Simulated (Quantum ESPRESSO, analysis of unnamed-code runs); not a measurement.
# Calculated records

Some values are withheld and marked by numbers in brackets.

### Li2ZnCl4 (Fd-3m):H_i (0), modes by finite differences (Quantum ESPRESSO)

The cell holds 57 atoms: 16 Li, 8 Zn, 32 Cl and 1 H. Its edges and angles: a = 10.220 Å, b = 10.220 Å, c = 10.220 Å, α = 90.0°, β = 90.0°, γ = 90.0°. It derives from Li2ZnCl4. Nearest the centre at fractional (0.314, 0.686, 0.686): H57 at 0.09 Å, Zn22 at 1.62 Å, Cl26 at 1.67 Å, Cl34 at 3.02 Å, Cl54 at 3.03 Å, Cl50 at 3.03 Å, Li12 at 3.47 Å, Li1 at 3.47 Å.

- method: Quantum ESPRESSO plane-wave DFT, PBEsol, GBRV 1.5 PBEsol potentials; relaxation of all atoms of a defect supercell at fixed charge in a uniform background (and 2 further levels or steps)
- program: Quantum ESPRESSO 7.5 and analysis of the unnamed code runs 0.2.0
- settings of one run: cutoff 612.256 eV, 225 bands, valence Li: 3.0, Zn: 20.0, H: 1.0, Cl: 7.0 e, potential kinds Li: us, Zn: us, H: us, Cl: us
- cost: 37 runs, 1.9 h in all on 4 MPI ranks of Arm Neoverse V2, shared host (the runs of this entry)
- notes: The program’s warnings: negative rho. Limits: harmonic modes at zero temperature, one cell at the zone centre, and PBEsol’s own bond lengths, which move frequencies by a few per cent; hydrogen in a bridge or a short hydrogen bond is strongly anharmonic, and modes on the outer displaced atoms depend on the cut.
- atoms displaced: 6
- highest modes: [2]
- highest mode lies on: [1]

Q: Give the missing entries.

[1] highest mode lies on (H_i (bond centre, by Cl)): H57, share 0.99. The highest mode lies at 1477 cm⁻¹, with a share of 0.99 on H57.
[2] highest modes (H_i (bond centre, by Cl)): 1477, 422 (2 modes), 270 (2 modes), 262 cm⁻¹. The highest mode lies at 1477 cm⁻¹, with a share of 0.99 on H57.

[Hosts, paths, dates, database ids (printed as entryN), source tags and the programs' standing remarks are cut or masked in the printed files.]
